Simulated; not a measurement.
# Simulated XPS, UPS and emission spectra of HfO2

What would valence photoemission of HfO2 look like, and what sets its shape?

Method: DFT, PBE, plane-wave PAW, default files, scalar-relativistic, in the first sound run; inputs show where later runs differ.

**1. Starting point**

The structure is orthorhombic, space group Pca2_1 (No. 29). The conventional cell has a = 5.219 Å, b = 5.005 Å, c = 5.033 Å, α = 90.00°, β = 90.00°, γ = 90.00°. Hf has 7 O at 2.02 to 2.23 Å nearest. O has 3 Hf at 2.02 to 2.13 Å nearest. O has 4 Hf at 2.11 to 2.23 Å nearest. Farther neighbours and most contacts between anions are not listed.

As a file:

```cif
data_structure
_symmetry_space_group_name_H-M 'P 1'
_symmetry_Int_Tables_number 1
_cell_length_a 5.2195
_cell_length_b 5.0048
_cell_length_c 5.0327
_cell_angle_alpha 90.000
_cell_angle_beta 90.000
_cell_angle_gamma 90.000
_cell_volume 131.46
loop_
_atom_site_label
_atom_site_type_symbol
_atom_site_fract_x
_atom_site_fract_y
_atom_site_fract_z
_atom_site_occupancy
Hf1 Hf 0.96699 0.73252 0.74144 1
Hf2 Hf 0.53301 0.73252 0.24144 1
Hf3 Hf 0.46699 0.26748 0.74144 1
Hf4 Hf 0.03301 0.26748 0.24144 1
O5 O 0.63213 0.92865 0.87927 1
O6 O 0.86787 0.92865 0.37927 1
O7 O 0.23395 0.53988 0.49229 1
O8 O 0.26605 0.53988 0.99229 1
O9 O 0.76605 0.46012 0.99229 1
O10 O 0.73395 0.46012 0.49229 1
O11 O 0.13213 0.07135 0.87927 1
O12 O 0.36787 0.07135 0.37927 1
```

**2. The base run**

First the ground state, then the DOS by atom and shell, which the cross sections turn into spectra. The DOS is taken on a denser mesh than the density.

The input, input.yaml:

```yaml
crystal:
  lattice:
    - [5.21946336, 0.0, 0.0]
    - [0.0, 5.00476369, 0.0]
    - [0.0, 0.0, 5.03268505]
  atoms:
    - { symbol: Hf, position: [0.966994, 0.73252082, 0.74144035] }
    - { symbol: Hf, position: [0.533006, 0.73252082, 0.24144035] }
    - { symbol: Hf, position: [0.466994, 0.26747918, 0.74144035] }
    - { symbol: Hf, position: [0.033006, 0.26747918, 0.24144035] }
    - { symbol: O, position: [0.63212745, 0.9286454, 0.87926726] }
    - { symbol: O, position: [0.86787255, 0.9286454, 0.37926726] }
    - { symbol: O, position: [0.23394852, 0.53988305, 0.49229239] }
    - { symbol: O, position: [0.26605148, 0.53988305, 0.99229239] }
    - { symbol: O, position: [0.76605148, 0.46011695, 0.99229239] }
    - { symbol: O, position: [0.73394852, 0.46011695, 0.49229239] }
    - { symbol: O, position: [0.13212745, 0.0713546, 0.87926726] }
    - { symbol: O, position: [0.36787255, 0.0713546, 0.37926726] }
kpoints:
  mp_grid: { grid: [4, 6, 6] }
  band_path:
    path:
      - [0.0, 0.0, 0.0]
      - [0.5, 0.0, 0.0]
      - [0.5, 0.5, 0.0]
      - [0.0, 0.5, 0.0]
      - [0.0, 0.0, 0.0]
      - [0.0, 0.0, 0.5]
      - [0.5, 0.0, 0.5]
      - [0.5, 0.5, 0.5]
      - [0.0, 0.5, 0.5]
      - [0.0, 0.0, 0.5]
    npoints: 10
scf:
  occupations: { method: fermi_dirac, width: 0.02 }
  n_extra_bands: 28
hamiltonian:
  xc: pbe
  pseudopotentials: { kind: paw }
output:
  forces: true
  stress: true
  dos:
    projected: true
    de: 0.05
    e_range: [-30, 12]
    nscf_kmesh: { grid: [8, 8, 8] }
  fatbands: true
```

Launch:

```sh
$ dft run input.yaml --threads 4 --pin off --max-ram 8192MiB --backend cpu --events-out ev --progress --plain --runs-dir out
```

Numbers of over 12 decimals in the logs are rounded to 6 here.

Output:

```text
scf.n_extra_bands = 28 over 76 filled bands (N_el = 152.0): the run solves 104 bands
Engine: dft, x86_64-unknown-linux-gnu
Pseudopotentials: kind: paw
Pseudopotential: Hf, paw, valence charge 26, recommended cutoff 420 eV (normal), Hf.paw
Pseudopotential: O, paw, valence charge 6, recommended cutoff 420 eV (normal), O.paw
Functional definition: PBE
  parameter kappa = 0.804
  parameter beta = 0.066725
  exchange = pbe_x(kappa = kappa, mu = beta*pi^2/3)
  correlation = pbe_c(beta = beta)
Crystal: 12 atoms, lattice volume = 131.465 Å³
Basis set: ecut = 420 eV, 2577 PW (Γ), exchange–correlation on 72×72×72 points (8 copies of the dense FFT grid, shifted against one another)
Bands: 104, of which v1, the nominal top of the filled ones, is band 76 counted from 1 (75 counted from 0)
Symmetry: 4 space group operations
Space group: Pca21 (ITA 29), of the structure as read, at distance tolerance 5.1e-5 Å
k-points: 48 of 144 (time reversal used)
Non-local potential: Hf, projectors of the file, l = 0: 3, l = 1: 2, l = 2: 2, l = 3: 3
Non-local potential: O, projectors of the file, l = 0: 2, l = 1: 2, l = 2: 1
PAW form: soft (Blöchl's): semilocal exchange-correlation on the pseudo side does not see the compensation charge
PAW one-centre angular grid: Hf, 590 points (default); XC on 64 Gauss nodes
PAW one-centre angular grid: O, 110 points (default); XC on 64 Gauss nodes
Initial density: superposition of atomic densities (neutral atoms: chi_scale 0, normalization atom), corrected by the library's trained network
Initial wavefunctions: pseudopotential atomic-orbital guess
Functional: x = pbe(κ = 0.804, μ = 0.219515), c = pbe(β = 0.066725)
SCF iter   1: F=—  HF=-67446.243948 eV  |F-HF|=—  |Δ(HF+E_count)|=         —  Δρ=3.57e-3  dr2=1.19e-2  ethr=1.77e-3  ⟨swp⟩=5.3  Hψ=15674  notcnv=0  defer=602
preconditioner: auto → Resta (q_TF=auto, 2.795 Å⁻¹)  ε∞=4.6  [insulator: Δε(μ)=4.506 eV  Ē_g=20.475 eV  σ=0.020 eV  W_gap=1.00  n_scr=52 (ndim 8)  ℏωp=38.9 eV  f_vac=0.038  D(μ)=0.00/eV (n_scr^D=0)  ε∞_Penn≈4.6]
SCF iter   2: F=—  HF=-67446.243852 eV  |F-HF|=—  |Δ(HF+E_count)|=   9.57e-5  Δρ=1.74e-3  dr2=1.56e-3  ethr=7.82e-6  ⟨swp⟩=2.0  Hψ=8930  notcnv=0  defer=1030
SCF iter   3: F=—  HF=-67446.244364 eV  |F-HF|=—  |Δ(HF+E_count)|=   5.11e-4  Δρ=8.15e-4  dr2=4.67e-4  ethr=1.03e-6  ⟨swp⟩=2.0  Hψ=6550  notcnv=0  defer=1030
SCF iter   4: F=—  HF=-67446.244644 eV  |F-HF|=—  |Δ(HF+E_count)|=   2.81e-4  Δρ=1.41e-4  dr2=2.82e-5  ethr=3.07e-7  ⟨swp⟩=2.0  Hψ=6855  notcnv=0  defer=1030
SCF iter   5: F=—  HF=-67446.244909 eV  |F-HF|=—  |Δ(HF+E_count)|=   2.65e-4  Δρ=8.33e-5  dr2=6.88e-6  ethr=1.85e-8  ⟨swp⟩=2.0  Hψ=7602  notcnv=0  defer=1030
SCF iter   6: F=—  HF=-67446.244909 eV  |F-HF|=—  |Δ(HF+E_count)|=   2.13e-7  Δρ=3.32e-5  dr2=1.35e-6  ethr=4.53e-9  ⟨swp⟩=2.0  Hψ=6338  notcnv=0  defer=1030
SCF iter   7: F=—  HF=-67446.244910 eV  |F-HF|=—  |Δ(HF+E_count)|=   6.07e-7  Δρ=1.16e-5  dr2=1.53e-7  ethr=8.88e-10  ⟨swp⟩=2.0  Hψ=6855  notcnv=0  defer=1030
SCF iter   8: F=-67446.244910 eV  HF=-67446.244910 eV  |F-HF|=1.09e-8  |Δ(HF+E_count)|=   1.33e-8  Δρ=3.25e-6  dr2=1.30e-8  ethr=6.58e-11  ⟨swp⟩=9.6  Hψ=23437  notcnv=0
SCF 1 converged in 8 iterations: F = -67446.244910 eV  dr2 = 1.30e-8
  greatest PAW one-centre occupation: 0.999 electrons in one spin orbital (limit 2), on the Hf atom at site 3 (counted from 0), in its partial waves of l = 0
NSCF: frozen V_eff on 91 k-points
NSCF: frozen V_eff on 125 k-points
SCF converged after 8 iterations
Free energy (F): -67446.244910 eV
Harris-Foulkes:  -67446.244910 eV  (|F-HF|=1.09e-8)
Internal energy: -67446.244910 eV  (E = F + TS)
E sigma→0 (E₀):  -67446.244910 eV
Fermi energy:    17.463498 eV
--- Per-component energies (eV) ---
  E_band       = 178.534824
  E_kinetic    = 3097.858339
  E_local      = -23356.260196  (includes V_loc(G=0)·N_el)
  E_nonlocal   = -4586.469524
  E_hartree    = 10717.973585
  E_xc         = -1793.916267
  E_vxc        = -1822.955372  (∫ρ·V_xc dr)
  E_paw        = -28975.856460  (= ΣΔE_a)
  E_vpaw       = 5410.401596  (= ΣTr[D̂ρ^β])
  E_aug_tail   = 0.019849  (compensation charges beyond the density's cutoff)
  E_ewald      = -22549.594236
  E_smearing   = -0.000000  (= −TS)
  E_closure    = 0.000000  (closes the sum)
  Σ components = -67446.244910   (vs F -67446.244910, Δ=0.00e0)
--- Forces (eV/Å), atoms counted from 1 ---
  atom   1  Hf     0.05248426    -0.02686042     0.08951121
  atom   2  Hf    -0.05248426    -0.02686042     0.08951121
  atom   3  Hf     0.05248426     0.02686042     0.08951121
  atom   4  Hf    -0.05248426     0.02686042     0.08951121
  atom   5  O     -0.02973958    -0.03406459    -0.01108266
  atom   6  O      0.02973958    -0.03406459    -0.01108266
  atom   7  O      0.03440858     0.07910575    -0.07842084
  atom   8  O     -0.03440858     0.07910575    -0.07842084
  atom   9  O     -0.03440858    -0.07910575    -0.07842084
  atom  10  O      0.03440858    -0.07910575    -0.07842084
  atom  11  O     -0.02973958     0.03406459    -0.01108266
  atom  12  O      0.02973958     0.03406459    -0.01108266
  max |Σ_I F_I| component: 3.08e-5 eV/Å
--- Stress (GPa, compression-positive) ---
        9.832566       0.000000       0.000000
        0.000000       9.929855       0.000000
        0.000000       0.000000       9.509616
  P = ⅓ Tr σ = 9.7573 GPa (97.573 kbar)
--- Band table (eV; the first three rows and the last of 48) ---
  k-point 0: bands = [... 72 lower, 14.5594, 15.0744, 15.1895, 15.2397, 20.2376, 20.4950, 20.6013, 21.0321, ... 24 higher]
  k-point 1: bands = [... 72 lower, 14.2468, 15.0243, 15.1387, 15.1670, 20.1484, 20.4893, 20.5572, 21.0218, ... 24 higher]
  k-point 2: bands = [... 72 lower, 14.6457, 14.9829, 15.0350, 15.0408, 19.9596, 20.2458, 20.5128, 20.7935, ... 24 higher]
  k-point 47: bands = [... 72 lower, 14.4160, 14.4160, 14.4160, 14.4160, 19.9779, 19.9779, 19.9779, 19.9779, ... 24 higher]
```

The job ended after 33 s (4 threads of AMD EPYC 9B45 (Zen 5), shared host; peak memory 1.3 GiB; 2.1 min of CPU time).

In the SCF lines HF is the Harris–Foulkes energy and dr2 the Hartree energy of the density residual, in eV; the loop may stop once dr2 is under the threshold and the program's other checks hold. Hψ counts applications of the Hamiltonian.

Numbers from this step:

| Item | Value |
| --- | --- |
| free energy | -67446.2449 eV |
| Fermi energy | 17.46 eV |
| symmetry operations | 4 |
| pressure | 9.757 GPa |
| gap on the k-mesh | 4.467 eV |
| zero of energy | valence-band maximum |
| share of occupied states in no projected shell | 0.0029 of the occupied states in the window |
| gap on the path | 4.560 eV |
| least direct gap on the path | 4.672 eV |
| valence top on path | 0 eV |

The electronic bands at the labelled points (eV, zero at the valence-band maximum; v1 is the highest filled band, c1 the lowest empty one):

| point | v4 | v3 | v2 | v1 | c1 | c2 | c3 | c4 |
| --- | --- | --- | --- | --- | --- | --- | --- | --- |
| Γ | -0.68 | -0.17 | -0.05 | 0.00 | 5.00 | 5.25 | 5.36 | 5.79 |
| halfway | -0.58 | -0.55 | -0.28 | -0.26 | 5.10 | 5.27 | 5.50 | 5.73 |
| X | -0.67 | -0.67 | -0.38 | -0.38 | 5.26 | 5.26 | 5.67 | 5.67 |
| halfway | -0.59 | -0.59 | -0.46 | -0.46 | 4.95 | 4.95 | 5.46 | 5.46 |
| S | -0.61 | -0.61 | -0.47 | -0.47 | 4.75 | 4.75 | 5.20 | 5.20 |
| halfway | -0.76 | -0.66 | -0.39 | -0.19 | 4.62 | 4.90 | 4.98 | 5.50 |
| Y | -0.79 | -0.38 | -0.18 | -0.11 | 4.57 | 4.95 | 5.02 | 5.66 |
| halfway | -0.72 | -0.53 | -0.20 | -0.07 | 4.87 | 5.13 | 5.34 | 5.43 |
| Γ | -0.68 | -0.17 | -0.05 | 0.00 | 5.00 | 5.25 | 5.36 | 5.79 |
| halfway | -0.79 | -0.24 | -0.15 | -0.14 | 4.81 | 5.19 | 5.25 | 5.67 |
| Z | -0.33 | -0.33 | -0.26 | -0.26 | 4.71 | 4.71 | 5.37 | 5.37 |
| halfway | -0.46 | -0.46 | -0.45 | -0.45 | 4.86 | 4.86 | 5.50 | 5.50 |
| U | -0.69 | -0.69 | -0.69 | -0.69 | 5.25 | 5.25 | 5.25 | 5.25 |
| halfway | -0.86 | -0.86 | -0.53 | -0.53 | 4.82 | 4.82 | 5.25 | 5.25 |
| R | -0.82 | -0.82 | -0.82 | -0.82 | 4.74 | 4.74 | 4.74 | 4.74 |
| halfway | -0.91 | -0.91 | -0.49 | -0.49 | 4.56 | 4.56 | 4.94 | 4.94 |
| T | -1.00 | -1.00 | -0.35 | -0.35 | 4.60 | 4.60 | 5.00 | 5.00 |
| halfway | -0.67 | -0.67 | -0.26 | -0.26 | 4.61 | 4.61 | 5.23 | 5.23 |
| Z | -0.33 | -0.33 | -0.26 | -0.26 | 4.71 | 4.71 | 5.37 | 5.37 |

Of the projections kept (Hf s, Hf d, Hf f, O s, O p, not projected), the largest for each band there; the rest of the weight can lie on other orbitals:

```
point        v4        v3        v2        v1         c1         c2         c3         c4
    Γ  O p 0.88  O p 0.97  O p 0.96  O p 0.98  Hf d 0.79  Hf d 0.94  Hf d 0.87  Hf d 0.85
    X  O p 0.91  O p 0.91  O p 0.95  O p 0.95  Hf d 0.85  Hf d 0.85  Hf d 0.78  Hf d 0.78
    S  O p 0.93  O p 0.93  O p 0.94  O p 0.94  Hf d 0.80  Hf d 0.80  Hf d 0.87  Hf d 0.87
    Y  O p 0.97  O p 0.95  O p 0.97  O p 0.95  Hf d 0.96  Hf d 0.83  Hf d 0.82  Hf d 0.74
    Γ  O p 0.88  O p 0.97  O p 0.96  O p 0.98  Hf d 0.79  Hf d 0.94  Hf d 0.87  Hf d 0.85
    Z  O p 0.95  O p 0.95  O p 0.95  O p 0.95  Hf d 0.87  Hf d 0.87  Hf d 0.92  Hf d 0.92
```

The DOS has structure finer than the step of the table below, so its rows give means over 2 eV, whole bins alone (the curve runs from -19.8 to 12.7 eV). Peaks (eV: height): total -10.2: 483; Hf 4f -10.2: 481; O 2p -4.1: 10.5, -2.3: 10.4, -1.5: 12.2, -0.8: 12.2; Hf 5d 4.9: 7.02, 5.3: 7.61, 6.3: 8.41, 8.9: 6.71; Hf 6s -17.6: 0.618, 8.9: 0.603, 11.2: 1.21, 12.1: 1.10.

* holds the states left over by the projection beside any projected weight of its own. Table of DOS by E, zero at the valence-band maximum; means over each step; values in states/eV/cell:

| E (eV) | total | Hf 4f | O 2p | Hf 5d | Hf 6s | Hf 6p* | O 2s |
| --- | --- | --- | --- | --- | --- | --- | --- |
| -18 | 1.56 | 0.00369 | 0.00944 | 0.123 | 0.275 | 0.0401 | 1.11 |
| -16 | 6.44 | 0.0435 | 0.0177 | 0.791 | 0.161 | 0.190 | 5.23 |
| -14 | 0 | 0 | 0 | 0 | 0 | 0 | 0 |
| -12 | 0 | 0 | 0 | 0 | 0 | 0 | 0 |
| -10 | 28.0 | 27.8 | 0.106 | 0.0166 | 0.00548 | 0.00330 | 0.0305 |
| -8 | 0 | 0 | 0 | 0 | 0 | 0 | 0 |
| -6 | 1.05 | 0.00406 | 0.715 | 0.244 | 0.0673 | 0.00942 | 0.00869 |
| -4 | 8.76 | 0.0342 | 6.39 | 1.89 | 0.236 | 0.125 | 0.0882 |
| -2 | 9.72 | 0.0517 | 8.24 | 1.04 | 0.115 | 0.174 | 0.0959 |
| 0 | 4.47 | 0.0171 | 4.16 | 0.201 | 0.0125 | 0.0663 | 0.0196 |
| 2 | 0 | 0 | 0 | 0 | 0 | 0 | 0 |
| 4 | 1.55 | 0 | 0.157 | 1.33 | 0.0183 | 0.0321 | 0.0184 |
| 6 | 7.46 | 0.00154 | 0.887 | 5.95 | 0.149 | 0.246 | 0.225 |
| 8 | 6.56 | 0.00168 | 0.973 | 4.35 | 0.347 | 0.329 | 0.563 |
| 10 | 5.52 | 0.00148 | 1.21 | 3.16 | 0.488 | 0.387 | 0.268 |

This run's widths, added to any smearing of the DOS itself: Gaussian 0.1 eV, Lorentzian 0.2 eV. Intensity against binding energy, zero at the valence-band maximum; values in % of the maximum within 13 eV:

```csv
binding energy (eV),21.2 eV,100 eV,1486.7 eV,5950 eV
-1,1.97,0.194,0.0140,0.0258
0,18.7,1.83,0.0375,0.0916
1,80.3,7.57,0.158,0.544
2,85.9,7.67,0.234,0.932
3,69.2,5.95,0.231,1.00
4,76.5,5.95,0.308,1.45
5,49.6,3.80,0.237,1.09
6,3.08,0.315,0.0839,0.133
7,1.08,0.216,0.130,0.147
8,0.599,0.325,0.274,0.284
9,0.391,1.00,0.964,0.973
10,-,52.4,52.4,52.4
11,-,1.71,1.69,1.69
12,-,0.392,0.361,0.373
13,-,0.196,0.157,0.175
14,-,0.162,0.0939,0.129
15,-,0.288,0.0872,0.196
16,-,10.4,1.59,6.31
17,-,5.00,0.791,3.33
18,-,0.750,0.129,0.551
19,-,0.100,0.0281,0.0699
```

Maxima picked by a test of local sharpness, so broad peaks and shoulders can be missing; peaks within 0.45 eV of a curve's cut are left out. Valence peaks, by row:

```
photon energy (eV)  binding energy (eV)  height (% of the maximum within 13 eV)  main shell  its share (%)
              21.2                4.377                                   96.46        O 2p          67.87
              21.2                4.077                                   83.53        O 2p          70.54
              21.2                3.677                                   79.83        O 2p          73.93
              21.2                2.827                                   72.83        O 2p          80.78
              21.2                2.227                                   84.07        O 2p          83.49
              21.2                1.877                                   90.56        O 2p          85.17
              21.2                1.477                                     100        O 2p          88.14
              21.2                0.727                                   91.18        O 2p          92.28
               100                16.73                                   7.848        O 2s          95.65
               100                16.08                                   12.17        O 2s          96.61
               100                10.13                                     100       Hf 4f          99.35
               100                4.377                                   7.198        O 2p           91.9
               100                3.677                                   6.404        O 2p           93.1
               100                2.827                                   6.311        O 2p          94.19
               100                1.477                                   9.211        O 2p          96.68
               100                0.727                                   8.695        O 2p          97.77
              1487                10.13                                     100       Hf 4f          99.97
              5950                16.73                                   5.106        O 2s          76.83
              5950                16.08                                   7.447        O 2s          82.48
              5950                10.13                                     100       Hf 4f          99.85
```

The intensity has structure finer than the step of the table below, so its rows give means over 1 eV, whole bins alone (the curve runs from -19.8 to 1.45 eV). Peaks (eV: height): Hf L-beta5 -16.5: 36.1, -3.7: 100.0; O K -1.5: 99.8; O K, E along x -4.5: 74.5, -1.5: 97.6, -0.4: 95.0; O K, E along y -4.4: 84.5, -0.7: 109; O K, E along z -1.5: 112.

Shapes are the site's partial DOS without matrix elements, which overweights lines from ligand s bands. Table of intensity by emission energy less the core level's binding energy, zero at the valence-band maximum; means over each step; values in % of the unpolarised maximum:

```csv
emission energy less the core level's binding energy (eV),Hf L-beta5,O K,"O K, E along x","O K, E along y","O K, E along z"
-19,19.3,0.0412,0.0408,0.0416,0.0412
-18,27.3,0.107,0.0968,0.122,0.103
-17,34.4,0.317,0.282,0.312,0.356
-16,34.8,0.250,0.242,0.291,0.217
-15,28.8,0.0752,0.0749,0.0762,0.0743
-14,22.3,0.0832,0.0832,0.0833,0.0830
-13,18.4,0.102,0.102,0.102,0.101
-12,17.0,0.134,0.134,0.134,0.133
-11,17.6,0.305,0.304,0.311,0.301
-10,19.9,2.05,2.05,2.12,2.00
-9,24.3,0.328,0.330,0.328,0.327
-8,32.1,0.431,0.435,0.427,0.431
-7,44.9,0.763,0.774,0.746,0.768
-6,64.1,3.50,3.62,3.14,3.75
-5,85.6,40.5,42.8,37.2,41.5
-4,98.4,67.0,64.5,73.3,63.1
-3,96.7,64.4,64.3,62.6,66.3
-2,84.6,84.2,86.6,80.5,85.6
-1,67.2,92.7,83.0,94.3,101
0,49.0,35.2,43.3,36.0,26.2
```

Recipe: projected DOS times atomic cross section and asymmetry factor (linear light, 10° from the polarisation), occupied states only, Fermi edge at 20 K, a Lorentzian width of 0.2 eV growing by 0 eV per eV of binding energy, and a resolution of 0.1 eV. Curves are cut 10 eV under the photon energy, above any shell that the free atom's threshold puts out of reach, or at the lower edge of the window: 9.1 eV at 21.2 eV, 19.8 eV at 100 eV, 19.8 eV at 1486.7 eV and 19.8 eV at 5950 eV. A star in tables and legends marks shells that hold the states left over by the projection (0.3 % of the filled ones), a stand-in for orbitals that the files don't project on. Matrix elements of the solid and inelastic losses aren't modelled, nor non-dipole terms, which matter above 3 keV.

Share of each shell in the spectrum's area (%), by photon energy:

| shell | 21.2 eV | 100 eV | 1486.7 eV | 5950 eV |
| --- | --- | --- | --- | --- |
| Hf 6s | 0.0 | 0.1 | 0.1 | 1.6 |
| Hf 5d | 18.7 | 1.6 | 2.2 | 10.5 |
| Hf 4f | 0.0 | 44.3 | 93.2 | 74.6 |
| O 2s | 0.0 | 14.5 | 4.1 | 12.7 |
| O 2p | 81.1 | 39.5 | 0.4 | 0.3 |

Cross sections used, in Mb an electron:

```csv
shell,21.2 eV,100 eV,1486.7 eV,5950 eV
Hf 6s,0.019,0.0078,2.0e-4,1.8e-5
Hf 5d,4.4,0.045,1.0e-3,3.1e-5
Hf 4f,-,0.39,0.0073,4.2e-5
O 2s,-,0.26,9.4e-4,1.8e-5
O 2p,2.7,0.29,6.3e-5,3.1e-7
```

At this lattice the functional leaves a pressure of 9.8 GPa, which widens the bands against the functional's own equilibrium.

(Continued in part 2 of 3.)

[Logs are printed without paths, hosts, clocks, repeated set-up lines and the standing remarks that a program may print on its own settings, such as how far it seeks lower states.]

[Hosts, paths, dates, database ids (printed as entryN), source tags and the programs' standing remarks are cut or masked in the printed files.]

[Maps of the electrostatic potential energy from the program leave out the sawtooth potential of an applied field or a dipole correction, so their vacuum need not be flat; work functions include it.]

[Peak lists hold at most the 14 tallest peaks of each spectrum; further lines can be left out.]
